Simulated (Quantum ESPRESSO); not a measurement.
# Calculated records

```xyz
2
Lattice="-2.163 0.000 2.163 0.000 2.163 2.163 -2.163 2.163 0.000" Properties=species:S:1:pos:R:3 pbc="T T T" subject="SiC (Moissanite 3C): modes at Γ and the response to a field" method="DFT LDA, scalar-relativistic, plane waves, JTH PAW pseudopotentials" program="Quantum ESPRESSO 7.5" settings_of_one_run="cutoff 60 Ry, 12×12×12 k-mesh, fixed occupations, response threshold 1.00e-18, field response on, q point (0, 0, 0)" notes="These are harmonic frequencies at zero temperature: anharmonic shifts and linewidths and thermal expansion are left out." space_group_after_relaxation="F-43m" volume_per_atom="10.1 Å³" gap_on_the_k_mesh="1.30 eV" highest_optical_zone_centre_mode_no_lo_to_term="798.8 cm⁻¹" highest_mode_moved_by_the_lo_to_term="971.6 cm⁻¹" mean_high_frequency_dielectric_constant="6.93" largest_born_charge_in_size_third_of_the_trace="2.71 e" mean_static_dielectric_constant="10.3" imaginary_optical_modes_at_the_zone_centre_no_q_mesh_in_this_session="none"
Si    0.000    0.000    0.000
C    -1.082    1.082    1.082
```

Measured cost of this study's runs, whether or not they are used above (LDA, SiC, 2 atoms), on shared hosts:

| program | run | k-mesh | cutoff | hardware | runs | wall time |
| --- | --- | --- | --- | --- | --- | --- |
| Quantum ESPRESSO's pw.x | SCF | 8×8×8 | 60 Ry | 4 MPI ranks of AMD EPYC 7B13 (Zen 3) | 1 | 2.4 s |
| Quantum ESPRESSO's pw.x | cell relaxation | 10×10×10 | 72 Ry | 4 MPI ranks of AMD EPYC 7B13 (Zen 3) | 1 | 11 s |
| Quantum ESPRESSO's pw.x | SCF | 12×12×12 | 60 Ry | 4 MPI ranks of AMD EPYC 7B13 (Zen 3) | 5 | 3.8 to 4.3 s each |
| Quantum ESPRESSO's ph.x | phonons by linear response | 12×12×12 | 60 Ry | 4 MPI ranks of AMD EPYC 7B13 (Zen 3) | 5 | 28 to 31 s each |
| Quantum ESPRESSO's dynmat.x | zone-centre modes, IR and Raman | 12×12×12 | 60 Ry | 1 thread of AMD EPYC 7B13 (Zen 3) | 2 | 0.6 s each |

Each time is that of one step. Some steps read the files of earlier runs, which need not all be listed here.

[Host names and launcher messages were left out of these logs when they were recorded.]

[Logs are printed without paths, hosts, clocks, repeated set-up lines and the standing remarks that a program may print on its own settings, such as how far it seeks lower states.]

[Hosts, paths, dates, database ids (printed as entryN), source tags and the programs' standing remarks are cut or masked in the printed files.]
